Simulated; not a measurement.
**The complex V_F-H in LiTaF6 (R-3) at charge +1**

Aim: the structure, spin and electronic states of V_F-H in LiTaF6 (R-3) with charge +1. The model is a cell of 64 host atoms with 1 F taken out and 1 H put in.

Main program and level: unnamed code; plane-wave PAW DFT, PBEsol; relaxation and single points of a defect supercell at fixed charge in a uniform background.

## 1. The structure

The cell holds 64 atoms: 8 Li, 8 Ta, 47 F and 1 H. Its edges and angles: a = 11.134 Å, b = 11.134 Å, c = 11.134 Å, α = 60.0°, β = 60.0°, γ = 60.0°. It derives from LiTaF6 (space group R-3). Nearest the centre at fractional (0.377, 0.570, 0.675): H64 at 0.22 Å, Ta57 at 2.01 Å, Li25 at 2.09 Å, F13 at 2.48 Å, F45 at 2.49 Å, F27 at 2.63 Å, F31 at 2.63 Å, F19 at 3.03 Å. The cell carries charge +1.

The host's dielectric constants go in as inputs: 2.05 for the electrons alone, 6.02 with the ions, computed on the host (DFPT, PBEsol).

The cell's shortest repeat is 11.1 Å.

The total moment is held at 1 μB.

## 2. Geometry, PBEsol

Each atom starts 0.05 Å or so off its site in a random direction. Forces are taken at the zone centre alone. The cell holds 1 electron fewer than the neutral one, with a uniform background that keeps it neutral on the whole. The electron count is odd, so at least one spin is unpaired; this run locks the moment at 1 μB.

A first try with fixed occupations did not converge (80 cycles in all, 63 s). This run has a Fermi–Dirac width of 0.01 eV.

File qp1_M1.relax_smeared/input.yaml:

```yaml
crystal:
  lattice:
    - [5.56337613, 3.21201674, 9.09339906]
    - [-5.56337613, 3.21201674, 9.09339906]
    - [0.0, -6.42403338, 9.0933991]
  atoms:
    - { symbol: Li, position: [0.25, 0.25, 0.25] }
    - { symbol: Ta, position: [0.0, 0.0, 0.0] }
    - { symbol: F, position: [0.37582038, 0.12111146, 0.38199156] }
    - { symbol: F, position: [0.12111146, 0.38199156, 0.37582038] }
    - { symbol: F, position: [0.38199156, 0.37582038, 0.12111146] }
    - { symbol: F, position: [0.12417962, 0.37888854, 0.11800844] }
    - { symbol: F, position: [0.37888854, 0.11800844, 0.12417962] }
    - { symbol: F, position: [0.11800844, 0.12417962, 0.37888854] }
    - { symbol: Li, position: [0.25, 0.25, 0.75] }
    - { symbol: Ta, position: [0.0, 0.0, 0.5] }
    - { symbol: F, position: [0.37582038, 0.12111146, 0.88199156] }
    - { symbol: F, position: [0.12111146, 0.38199156, 0.87582038] }
    - { symbol: F, position: [0.38199156, 0.37582038, 0.62111146] }
    - { symbol: F, position: [0.12417962, 0.37888854, 0.61800844] }
    - { symbol: F, position: [0.37888854, 0.11800844, 0.62417962] }
    - { symbol: F, position: [0.11800844, 0.12417962, 0.87888854] }
    - { symbol: Li, position: [0.25, 0.75, 0.25] }
    - { symbol: Ta, position: [0.0, 0.5, 0.0] }
    - { symbol: F, position: [0.37582038, 0.62111146, 0.38199156] }
    - { symbol: F, position: [0.12111146, 0.88199156, 0.37582038] }
    - { symbol: F, position: [0.38199156, 0.87582038, 0.12111146] }
    - { symbol: F, position: [0.12417962, 0.87888854, 0.11800844] }
    - { symbol: F, position: [0.37888854, 0.61800844, 0.12417962] }
    - { symbol: F, position: [0.11800844, 0.62417962, 0.37888854] }
    - { symbol: Li, position: [0.25, 0.75, 0.75] }
    - { symbol: Ta, position: [0.0, 0.5, 0.5] }
    - { symbol: F, position: [0.37582038, 0.62111146, 0.88199156] }
    - { symbol: F, position: [0.12111146, 0.88199156, 0.87582038] }
    - { symbol: F, position: [0.38199156, 0.87582038, 0.62111146] }
    - { symbol: F, position: [0.12417962, 0.87888854, 0.61800844] }
    - { symbol: F, position: [0.11800844, 0.62417962, 0.87888854] }
    - { symbol: Li, position: [0.75, 0.25, 0.25] }
    - { symbol: Ta, position: [0.5, 0.0, 0.0] }
    - { symbol: F, position: [0.87582038, 0.12111146, 0.38199156] }
    - { symbol: F, position: [0.62111146, 0.38199156, 0.37582038] }
    - { symbol: F, position: [0.88199156, 0.37582038, 0.12111146] }
    - { symbol: F, position: [0.62417962, 0.37888854, 0.11800844] }
    - { symbol: F, position: [0.87888854, 0.11800844, 0.12417962] }
    - { symbol: F, position: [0.61800844, 0.12417962, 0.37888854] }
    - { symbol: Li, position: [0.75, 0.25, 0.75] }
    - { symbol: Ta, position: [0.5, 0.0, 0.5] }
    - { symbol: F, position: [0.87582038, 0.12111146, 0.88199156] }
    - { symbol: F, position: [0.62111146, 0.38199156, 0.87582038] }
    - { symbol: F, position: [0.88199156, 0.37582038, 0.62111146] }
    - { symbol: F, position: [0.62417962, 0.37888854, 0.61800844] }
    - { symbol: F, position: [0.87888854, 0.11800844, 0.62417962] }
    - { symbol: F, position: [0.61800844, 0.12417962, 0.87888854] }
    - { symbol: Li, position: [0.75, 0.75, 0.25] }
    - { symbol: Ta, position: [0.5, 0.5, 0.0] }
    - { symbol: F, position: [0.87582038, 0.62111146, 0.38199156] }
    - { symbol: F, position: [0.62111146, 0.88199156, 0.37582038] }
    - { symbol: F, position: [0.88199156, 0.87582038, 0.12111146] }
    - { symbol: F, position: [0.62417962, 0.87888854, 0.11800844] }
    - { symbol: F, position: [0.87888854, 0.61800844, 0.12417962] }
    - { symbol: F, position: [0.61800844, 0.62417962, 0.37888854] }
    - { symbol: Li, position: [0.75, 0.75, 0.75] }
    - { symbol: Ta, position: [0.5, 0.5, 0.5] }
    - { symbol: F, position: [0.87582038, 0.62111146, 0.88199156] }
    - { symbol: F, position: [0.62111146, 0.88199156, 0.87582038] }
    - { symbol: F, position: [0.88199156, 0.87582038, 0.62111146] }
    - { symbol: F, position: [0.62417962, 0.87888854, 0.61800844] }
    - { symbol: F, position: [0.87888854, 0.61800844, 0.62417962] }
    - { symbol: F, position: [0.61800844, 0.62417962, 0.87888854] }
    - { symbol: H, position: [0.390924, 0.561797, 0.655721] }
  host:
    repeats: [2, 2, 2]
    atoms:
      - { symbol: Li, position: [0.5, 0.5, 0.5] }
      - { symbol: Ta, position: [0.0, 0.0, 0.0] }
      # ... 6 more atoms of the perfect host
total_charge: 1
basis:
  ecutwfc: 420
  xc_grid: 2
hamiltonian:
  xc: pbesol
kpoints:
  mp_grid: { grid: [1, 1, 1] }
magnetization:
  spin_polarized: true
  initial_magnetization: 1
  spin_locking: { lock_magnetization: hard }
scf:
  occupations: { method: fermi_dirac, width: 0.01 }
  max_iter: 80
output:
  forces: true
  charged_corrections:
    epsilon: 2.05
    static_epsilon: 6.02
    defect_position: [0.377305, 0.569513, 0.675165]
relax:
  f_tol: 0.02
  max_steps: 80
  random_displacement: { amplitude: 0.05, seed: 2476 }
checkpoint:
  write: "../qp1_M1.relax_smeared.run"
  compress: false
  write_wavefunctions: true
  write_every: 100000
```

Run with:

```
dft run input.yaml --threads 4 --pin off --max-ram 6594MiB --backend cpu --events-out ev --progress --plain --runs-dir out
```

Numbers of over 12 decimals in the logs are rounded to 6 here.

Log:

```text
[... repeated set-up lines and file paths are left out, and long positions are rounded to six places ...]
Engine: dft, aarch64-unknown-linux-gnu
Pseudopotentials: kind: paw
Pseudopotential: Li, paw, valence charge 3, recommended cutoff 420 eV (normal), Li.paw
Pseudopotential: Ta, paw, valence charge 13, recommended cutoff 420 eV (normal), Ta.paw
Pseudopotential: F, paw, valence charge 7, recommended cutoff 420 eV (normal), F.paw
Pseudopotential: H, paw, valence charge 1, recommended cutoff 420 eV (normal), H.paw
Functional definition: PBEsol
  exchange = pbesol_x
  correlation = pbesol_c
Crystal: 64 atoms, lattice volume = 974.976 Å³
Basis set: ecut = 420 eV, 19063 PW (Γ), exchange–correlation on 150×150×150 points (8 copies of the dense FFT grid, shifted against one another)
Bands: 293, of which v1, the nominal top of the filled ones, is band 229 counted from 1 (228 counted from 0)
Symmetry: 1 space group operations
k-points: 1
Non-local potential: Li, projectors of the file, l = 0: 3, l = 1: 2, l = 2: 1
Non-local potential: Ta, projectors of the file, l = 0: 3, l = 1: 2, l = 2: 2, l = 3: 1
Non-local potential: F, projectors of the file, l = 0: 2, l = 1: 2, l = 2: 1
Non-local potential: H, projectors of the file, l = 0: 2, l = 1: 1
PAW form: soft (Blöchl's): semilocal exchange-correlation on the pseudo side does not see the compensation charge
PAW frozen core: Ta, regenerated for the run's functional, and the local potential with it (the file was generated under x = pbe(κ = 0.804, μ = 0.219515), c = pbe(β = 0.066725))
PAW frozen core: F, regenerated for the run's functional, and the local potential with it (the file was generated under x = pbe(κ = 0.804, μ = 0.219515), c = pbe(β = 0.066725))
PAW one-centre angular grid: Li, 110 points (default); XC on 64 Gauss nodes
PAW one-centre angular grid: Ta, 590 points (default); XC on 64 Gauss nodes
PAW one-centre angular grid: F, 110 points (default); XC on 64 Gauss nodes
PAW one-centre angular grid: H, 110 points (default); XC on 64 Gauss nodes
Initial density: superposition of atomic densities (chi_scale 0.1, normalization cell, long waves kept (reshape's long-wave potential 0.30 eV rms))
Starting moments: Σ|m| = 1 μB on 64 of 64 sites
Initial wavefunctions: pseudopotential atomic-orbital guess
Functional: x = pbesol(κ = 0.804, μ = 0.123457), c = pbesol(β = 0.046)
SCF iter   1: F=—  HF=-117770.333604 eV  |F-HF|=—  |Δ(HF+E_count)|=         —  Δρ=3.98e-2 (↑3.88e-2 ↓3.98e-2)  dr2=9.02e1  dr2_m=4.72e-2  M=1.000 μB ∫|m|=1.029 μB  β_m=0.30  ethr=3.10e-3  ⟨swp⟩=6.0  Hψ=1978  notcnv=0  defer=96
preconditioner: auto → Resta (q_TF=auto, 2.405 Å⁻¹)  ε∞=3.6  [insulator: Δε(μ)=2.182 eV  Ē_g=14.322 eV  σ=0.010 eV  W_gap=0.62  n_scr=258 (ndim 8)  ℏωp=23.1 eV  f_vac=0.200  D(μ)=71.38/eV (n_scr^D=820)  ε∞_Penn≈3.6]
spin=Collinear: Resta preconditioning applied to the charge; magnetization (m = ρ↑ − ρ↓) channel mixes plain (no charge-response kernel on spin).
SCF iter   2: F=—  HF=-117759.175130 eV  |F-HF|=—  |Δ(HF+E_count)|=    1.12e1  Δρ=2.01e-2 (↑1.96e-2 ↓2.01e-2)  dr2=2.61e1  dr2_m=2.55e-2  M=1.000 μB ∫|m|=1.044 μB  β_m=0.44  ethr=3.10e-3  ⟨swp⟩=3.0  Hψ=1124  notcnv=0  defer=116
SCF iter   3: F=—  HF=-117772.923254 eV  |F-HF|=—  |Δ(HF+E_count)|=    1.37e1  Δρ=1.34e-2 (↑7.53e-3 ↓1.34e-2)  dr2=4.29e0  dr2_m=3.41e-1  M=1.000 μB ∫|m|=1.172 μB  β_m=0.57  ethr=3.10e-3  ⟨swp⟩=3.0  Hψ=1116  notcnv=0  defer=120
SCF iter   4: F=—  HF=-117780.096349 eV  |F-HF|=—  |Δ(HF+E_count)|=    7.17e0  Δρ=4.80e-3 (↑4.80e-3 ↓4.52e-3)  dr2=1.11e0  dr2_m=8.87e-3  M=1.000 μB ∫|m|=1.078 μB  β_m=0.68  ethr=9.40e-4  ⟨swp⟩=3.5  Hψ=997  notcnv=0  defer=116
SCF iter   5: F=—  HF=-117782.334604 eV  |F-HF|=—  |Δ(HF+E_count)|=    2.24e0  Δρ=3.30e-3 (↑2.39e-3 ↓3.30e-3)  dr2=5.56e-1  dr2_m=1.15e-2  M=1.000 μB ∫|m|=1.085 μB  β_m=0.82  ethr=2.42e-4  ⟨swp⟩=3.5  Hψ=1154  notcnv=0  defer=116
SCF iter   6: F=—  HF=-117782.517885 eV  |F-HF|=—  |Δ(HF+E_count)|=   1.83e-1  Δρ=9.35e-3 (↑9.80e-4 ↓9.35e-3)  dr2=1.82e0  dr2_m=1.90e-1  M=1.000 μB ∫|m|=1.127 μB  β_m=0.83  ethr=1.22e-4  ⟨swp⟩=5.5  Hψ=962  notcnv=0  defer=115  recentre
SCF iter   7: F=—  HF=-117782.532138 eV  |F-HF|=—  |Δ(HF+E_count)|=         —  Δρ=2.63e-3 (↑1.05e-3 ↓2.63e-3)  dr2=1.90e-1  dr2_m=1.65e-2  M=1.000 μB ∫|m|=1.080 μB  β_m=0.83  ethr=1.22e-4  ⟨swp⟩=5.0  Hψ=942  notcnv=0  defer=115
SCF iter   8: F=—  HF=-117782.572627 eV  |F-HF|=—  |Δ(HF+E_count)|=   4.05e-2  Δρ=1.36e-3 (↑4.72e-4 ↓1.36e-3)  dr2=4.09e-2  dr2_m=3.83e-3  M=1.000 μB ∫|m|=1.077 μB  β_m=0.73  ethr=4.15e-5  ⟨swp⟩=3.5  Hψ=787  notcnv=0  defer=115
SCF iter   9: F=—  HF=-117782.580824 eV  |F-HF|=—  |Δ(HF+E_count)|=   8.20e-3  Δρ=7.32e-4 (↑1.48e-4 ↓7.32e-4)  dr2=1.24e-2  dr2_m=1.29e-3  M=1.000 μB ∫|m|=1.077 μB  β_m=0.86  ethr=8.96e-6  ⟨swp⟩=3.0  Hψ=783  notcnv=0  defer=115
SCF iter  10: F=—  HF=-117782.581737 eV  |F-HF|=—  |Δ(HF+E_count)|=   9.14e-4  Δρ=5.53e-4 (↑9.13e-5 ↓5.53e-4)  dr2=6.08e-3  dr2_m=7.38e-4  M=1.000 μB ∫|m|=1.081 μB  β_m=0.77  ethr=2.71e-6  ⟨swp⟩=4.0  Hψ=746  notcnv=0  defer=115
SCF iter  11: F=—  HF=-117782.581782 eV  |F-HF|=—  |Δ(HF+E_count)|=   4.51e-5  Δρ=1.04e-4 (↑3.28e-5 ↓1.04e-4)  dr2=1.90e-4  dr2_m=2.73e-5  M=1.000 μB ∫|m|=1.081 μB  β_m=0.84  ethr=1.33e-6  ⟨swp⟩=2.0  Hψ=590  notcnv=0  defer=115
SCF iter  12: F=—  HF=-117782.581797 eV  |F-HF|=—  |Δ(HF+E_count)|=   1.49e-5  Δρ=6.99e-5 (↑1.77e-5 ↓6.99e-5)  dr2=9.31e-5  dr2_m=1.18e-5  M=1.000 μB ∫|m|=1.081 μB  β_m=0.85  ethr=4.17e-8  ⟨swp⟩=2.0  Hψ=595  notcnv=0  defer=115
SCF iter  13: F=—  HF=-117782.581798 eV  |F-HF|=—  |Δ(HF+E_count)|=   6.49e-7  Δρ=1.74e-5 (↑7.70e-6 ↓1.74e-5)  dr2=4.11e-6  dr2_m=6.05e-7  M=1.000 μB ∫|m|=1.081 μB  β_m=0.74  ethr=2.04e-8  ⟨swp⟩=2.0  Hψ=725  notcnv=0  defer=115
SCF iter  14: F=—  HF=-117782.581798 eV  |F-HF|=—  |Δ(HF+E_count)|=   1.68e-7  Δρ=5.14e-6 (↑2.99e-6 ↓5.14e-6)  dr2=3.67e-7  dr2_m=3.20e-8  M=1.000 μB ∫|m|=1.081 μB  β_m=0.68  ethr=8.99e-10  ⟨swp⟩=2.0  Hψ=963  notcnv=0  defer=115
SCF iter  15: F=—  HF=-117782.581798 eV  |F-HF|=—  |Δ(HF+E_count)|=   1.22e-7  Δρ=1.43e-5 (↑1.55e-6 ↓1.43e-5)  dr2=3.87e-6  dr2_m=4.22e-7  M=1.000 μB ∫|m|=1.081 μB  β_m=0.63  ethr=8.04e-11  ⟨swp⟩=1.0  Hψ=1515  notcnv=0
SCF iter  16: F=-117782.581798 eV  HF=-117782.581798 eV  |F-HF|=3.05e-7  |Δ(HF+E_count)|=   5.38e-8  Δρ=4.63e-6 (↑5.07e-7 ↓4.63e-6)  dr2=4.03e-7  dr2_m=5.06e-8  M=1.000 μB ∫|m|=1.081 μB  ethr=8.04e-11  ⟨swp⟩=2.0  Hψ=897  notcnv=0
SCF 1 converged in 16 iterations: F = -117782.581798 eV  dr2 = 4.03e-7
[...]
relax step  24: F+E_penalty+E_count = -117785.36649987 eV  Δ(F+E_penalty+E_count) = -3.380e-4 eV  max|allowed force component| = 9.613e-2 eV/Å  Δτ_max = 0.1956 Å  (8 SCF iters, dr2 threshold 5.93e-7 eV, accepted)
relax step  25: F+E_penalty+E_count = -117785.36781329 eV  Δ(F+E_penalty+E_count) = -1.313e-3 eV  max|allowed force component| = 6.106e-2 eV/Å  Δτ_max = 0.1103 Å  (6 SCF iters, dr2 threshold 9.24e-6 eV, accepted)
relax step  26: F+E_penalty+E_count = -117785.36818400 eV  Δ(F+E_penalty+E_count) = -3.707e-4 eV  max|allowed force component| = 1.888e-2 eV/Å  Δτ_max = 0.0127 Å  (5 SCF iters, dr2 threshold 1.50e-6 eV, accepted)
relax step  27: F+E_penalty+E_count = -117785.36818412 eV  Δ(F+E_penalty+E_count) = -1.155e-7 eV  max|allowed force component| = 1.883e-2 eV/Å  Δτ_max = 0.0000 Å  (3 SCF iters, accepted)
relax step  28: F+E_penalty+E_count = -117785.36857761 eV  Δ(F+E_penalty+E_count) = -3.935e-4 eV  max|allowed force component| = 1.685e-2 eV/Å  Δτ_max = 0.0214 Å  (7 SCF iters, accepted)
relax step  29: F+E_penalty+E_count = -117785.36888028 eV  Δ(F+E_penalty+E_count) = -3.027e-4 eV  max|allowed force component| = 2.212e-2 eV/Å  Δτ_max = 0.0270 Å  (7 SCF iters, accepted)
SCF iter   1: F=—  HF=-117785.366432 eV  |F-HF|=—  |Δ(HF+E_count)|=         —  Δρ=2.52e-4 (↑2.51e-4 ↓2.52e-4)  dr2=7.39e-4  dr2_m=4.84e-5  M=1.000 μB ∫|m|=1.022 μB  β_m=0.65  ethr=1.96e-6  ⟨swp⟩=5.5  Hψ=1516  notcnv=0  defer=111
SCF iter   2: F=—  HF=-117785.368914 eV  |F-HF|=—  |Δ(HF+E_count)|=   2.48e-3  Δρ=9.66e-5 (↑9.66e-5 ↓9.61e-5)  dr2=1.03e-4  dr2_m=8.67e-6  M=1.000 μB ∫|m|=1.022 μB  β_m=0.64  ethr=1.62e-7  ⟨swp⟩=2.0  Hψ=1100  notcnv=0  defer=111
SCF iter   3: F=—  HF=-117785.369040 eV  |F-HF|=—  |Δ(HF+E_count)|=   1.26e-4  Δρ=2.06e-5 (↑2.06e-5 ↓1.97e-5)  dr2=9.10e-6  dr2_m=3.08e-7  M=1.000 μB ∫|m|=1.022 μB  β_m=0.66  ethr=2.25e-8  ⟨swp⟩=2.0  Hψ=1012  notcnv=0  defer=111
SCF iter   4: F=—  HF=-117785.369043 eV  |F-HF|=—  |Δ(HF+E_count)|=   3.22e-6  Δρ=6.54e-6 (↑6.26e-6 ↓6.54e-6)  dr2=1.29e-6  dr2_m=1.72e-8  M=1.000 μB ∫|m|=1.022 μB  β_m=0.71  ethr=1.99e-9  ⟨swp⟩=2.0  Hψ=964  notcnv=0  defer=111
SCF iter   5: F=—  HF=-117785.369043 eV  |F-HF|=—  |Δ(HF+E_count)|=   5.38e-7  Δρ=1.64e-6 (↑1.62e-6 ↓1.64e-6)  dr2=9.71e-8  dr2_m=2.51e-9  M=1.000 μB ∫|m|=1.022 μB  β_m=0.85  ethr=2.82e-10  ⟨swp⟩=2.0  Hψ=1009  notcnv=0  defer=111
SCF iter   6: F=-117785.369044 eV  HF=-117785.369044 eV  |F-HF|=9.79e-9  |Δ(HF+E_count)|=   1.22e-7  Δρ=8.21e-7 (↑8.16e-7 ↓8.21e-7)  dr2=1.91e-8  dr2_m=6.64e-11  M=1.000 μB ∫|m|=1.022 μB  ethr=2.12e-11  ⟨swp⟩=1.0  Hψ=1614  notcnv=0
SCF 30 converged in 6 iterations: F = -117785.369044 eV  dr2 = 1.91e-8
relax step  30: F+E_penalty+E_count = -117785.36904356 eV  Δ(F+E_penalty+E_count) = -1.633e-4 eV  max|allowed force component| = 8.212e-3 eV/Å  Δτ_max = 0.0109 Å  (6 SCF iters, accepted)
NSCF: frozen V_eff on 1 k-points
the band table was solved once a step of the walk had ended and its energy, with any forces and stress, was formed, with the checks that follow a solve (2178 applications of the Hamiltonian). They found nothing against the state; [...]
SCF converged after 6 iterations
Stability checked in part: among states of this total moment the steps that led to this state did not find it unstable. No probe was made; neither looks for a lower state of another moment (fixed_total_moment; see scf.lower_state_search)
Magnetization: 1.0000 μB (229.0000 up, 228.0000 down)
Absolute magnetization: 1.0228 μB (∫|ρ↑−ρ↓|, with the PAW one-centre terms)
Spin contamination: 0.0015 ħ² per cell (⟨S²⟩ above its minimum at these occupations)
Per-site moments (μB) at R_I (Å): [(-3.746802487371368e-7, 0.836609), (3.374200799039104e-6, 0.783429), (9.857193675084856e-6, 0.784636), [... 61 left out ...]
Free energy (F): -117785.369044 eV
Harris-Foulkes:  -117785.369044 eV  (|F-HF|=9.79e-9)
Internal energy: -117785.369044 eV  (E = F + TS)
E sigma→0 (E₀):  -117785.369044 eV
Fermi energy:    1.313089 (↑ 2.127377, ↓ 1.045341) eV
--- Per-component energies (eV) ---
  E_band       = -6037.582823
  E_kinetic    = 12723.172798
  E_local      = -47160.558653  (includes V_loc(G=0)·N_el)
  E_nonlocal   = 3336.061740
  E_hartree    = 17815.613217
  E_xc         = -5483.601279
  E_vxc        = -6461.208508  (∫ρ·V_xc dr)
  E_paw        = -75438.001638  (= ΣΔE_a)
  E_vpaw       = -4106.368455  (= ΣTr[D̂ρ^β])
  E_aug_tail   = 0.096008  (compensation charges beyond the density's cutoff)
  E_ewald      = -23581.855212
  E_core_change = 3.703976  (= ΣΔE_core)
  E_smearing   = -0.000000  (= −TS)
  E_closure    = -0.000000  (closes the sum)
  E_deformation_potential = 9.773396  (in the stress; not in F)
  Σ components = -117785.369044   (vs F -117785.369044, Δ=0.00e0)
--- Forces (eV/Å), atoms counted from 1 ---
  atom   1  Li     0.00002702     0.00060721     0.00058405
  atom   2  Ta    -0.00301639    -0.00117463     0.00455015
  [... 10 atoms left out ...]
  atom  13  F      0.00110249     0.00132346     0.00267271
  [... 5 atoms left out ...]
  atom  19  F      0.00027068     0.00177723    -0.00173963
  [... 5 atoms left out ...]
  atom  25  Li    -0.00047075     0.00045434    -0.00187766
  [... 1 atom left out ...]
  atom  27  F      0.00253894     0.00009254     0.00080543
  [... 1 atom left out ...]
  atom  29  F      0.00091680    -0.00188059    -0.00176019
  [... 1 atom left out ...]
  atom  31  F      0.00093029     0.00349532     0.00141476
  [... 13 atoms left out ...]
  atom  45  F     -0.00353010     0.00070369    -0.00195778
  [... 9 atoms left out ...]
  atom  55  F     -0.00077470    -0.00183625    -0.00456542
  [... 1 atom left out ...]
  atom  57  Ta     0.00239218    -0.00006143     0.00229487
  [... 6 atoms left out ...]
  atom  64  H     -0.00021965    -0.00052747     0.00029516
  max |Σ_I F_I| component: 2.94e-5 eV/Å
--- Charged-cell corrections in eV (Makov–Payne, q = +1.000 e, ε = 6.020) ---
  F (periodic)     = -117785.369044  (uncorrected; the corrections below are reported, never added to it)
  E_corr1          = +0.348364  (monopole, q²α_M/2εL)
  F Makov-Payne    = -117785.020679  (F + E_corr1; no measured alignment; for a localised charge, not one spread in a band: unchecked)
  no potential alignment in this run, which stands beside a crystal: run the host's input off dft write-host-input, and read the two finished runs by dft place-levels (neither reads a slab, a wire or a sheet, whose cell leaves a vacuum)
--- Band table (eV) ---
  k-point 0 ↑: bands = ["-68.0011", "-67.2321", "-67.0967", "-67.0277", [... 285 left out ...] "12.0838", "12.1025", "12.2036", "12.3341"]
  k-point 0 ↓: bands = ["-67.9889", "-67.2321", "-67.0946", "-67.0277", [... 285 left out ...] "12.1210", "12.1716", "12.2105", "12.3524"]
--- Relaxed structure (30 steps of the walk, 29 accepted, 0 SCFs on fresh bases) ---
  F+E_penalty+E_count = -117785.36904356 eV   max|allowed force component| = 8.212e-3 eV/Å
  atoms:
    - { symbol: Li, position: [0.249168, 0.248697, 0.248462] }
    - { symbol: Ta, position: [-0.007088, 0.006379, -0.001507] }
    [... 10 atoms left out ...]
    - { symbol: F, position: [0.405583, 0.356240, 0.628546] }
    [... 5 atoms left out ...]
    - { symbol: F, position: [0.351195, 0.637479, 0.490721] }
    [... 5 atoms left out ...]
    - { symbol: Li, position: [0.225147, 0.775814, 0.754399] }
    [... 1 atom left out ...]
    - { symbol: F, position: [0.371735, 0.625687, 0.870621] }
    [... 1 atom left out ...]
    - { symbol: F, position: [0.384753, 0.869309, 0.611593] }
    [... 1 atom left out ...]
    - { symbol: F, position: [0.116619, 0.627391, 0.877642] }
    [... 13 atoms left out ...]
    - { symbol: F, position: [0.652640, 0.351729, 0.602036] }
    [... 9 atoms left out ...]
    - { symbol: F, position: [0.626066, 0.609719, 0.401022] }
    [... 1 atom left out ...]
    - { symbol: Ta, position: [0.522753, 0.477281, 0.494872] }
    [... 6 atoms left out ...]
    - { symbol: H, position: [0.452859, 0.537391, 0.698101] }
```

The job ended after 6.3 min (4 threads of Arm Neoverse V2, shared host; peak memory 1.9 GiB).

(Continued in part 2 of 2.)

[Logs are printed without paths, hosts, clocks, repeated set-up lines and the standing remarks that a program may print on its own settings, such as how far it seeks lower states.]

[Hosts, paths, dates, database ids (printed as entryN), source tags and the programs' standing remarks are cut or masked in the printed files.]

[A defect's name tells the site on which it was built; relaxed atoms can leave that site.]

[For some hosts the program warned that the k-mesh of the response run may be too coarse for force constants and the static dielectric constant; such warnings are not shown here.]
